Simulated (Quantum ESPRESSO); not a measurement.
**HfO2: monoclinic against fluorite under pressure**

Which form of HfO2 has the lower enthalpy, and does pressure change the order? Both are relaxed at the same set pressures.

Calculated with Quantum ESPRESSO 7.5, PBEsol, GBRV 1.5 ultrasoft potentials, cutoff 680 eV, Fermi–Dirac smearing 0.02 eV, k-mesh 6×6×6, no spin polarisation, no spin-orbit coupling.

The fluorite cell takes smearing 0.02 eV and a 10×10×10 mesh.

Near zero pressure the monoclinic cell (P2_1/c, 12 atoms) is a = 5.0855 Å, b = 5.1666 Å, c = 5.2529 Å, α = 90.00°, β = 99.62°, γ = 90.00°; the fluorite cell (Fm-3m, 3 atoms) is a = 3.5562 Å, b = 3.5562 Å, c = 3.5562 Å, α = 60.00°, β = 60.00°, γ = 60.00°.

| P (GPa) | V, monoclinic (Å³) | V, fluorite (Å³) | ΔE (meV) | ΔH = ΔE + PΔV (meV) |
| --- | --- | --- | --- | --- |
| −4 | 34.723 | 32.289 | 201.9 | 262.7 |
| 0 | 34.020 | 31.801 | 204.2 | 204.2 |
| 10 | 32.100 | 30.729 | 175.3 | 89.7 |
| 15 | 31.226 | 30.256 | 143.6 | 52.8 |
| 20 | 30.426 | 29.820 | 103.7 | 28.1 |

Values are for a formula unit, differences are fluorite less monoclinic, and 1 GPa Å³ = 6.2415 meV. **Question.** Give ΔH at 5 GPa, a row left out above, and the pressure at which the two forms cross, if they do.

Least squares with ΔH = h0 + h1 P + h2 P² gives h0 = 203.5 meV, h1 = −13.89 meV/GPa and h2 = 0.256 meV/GPa². Since dH/dP = V, the slope should equal ΔV: −2.219 Å³ × 6.2415 = −13.85 meV/GPa at 0 GPa. At 5 GPa the fit gives 140.4 meV. The run itself gives 140.1 meV, so the estimate misses by 0.3 meV; the fitted rows themselves lie up to 0.7 meV off the law.

ΔH keeps its sign from -4 to 20 GPa, so the monoclinic form stays lower over the range; the fluorite form is denser and gains with pressure. This compares two forms alone, at zero temperature, without vibrations or barriers; other forms may lie lower.

Measured cost of this study's runs, whether or not they are used above (Quantum ESPRESSO's pw.x, PBEsol, HfO2, cutoff 680.3 eV), on shared hosts:

| run | atoms | k-mesh | hardware | runs | wall time |
| --- | --- | --- | --- | --- | --- |
| cell relaxation | 12 | 6×6×6 | 8 MPI ranks of Arm Neoverse V1 | 1 | 3.6 min |
| cell relaxation and bands at fixed density | 12 | 6×6×6 | 8 MPI ranks of Arm Neoverse V1 | 6 | 4.1 to 30 min each |
| cell relaxation | 3 | 10×10×10 | 4 MPI ranks of Arm Neoverse V1 | 1 | 15 s |
| cell relaxation, bands at fixed density and linear response | 3 | 10×10×10 | 4 MPI ranks of Arm Neoverse V1 | 6 | 64 to 90 s each |
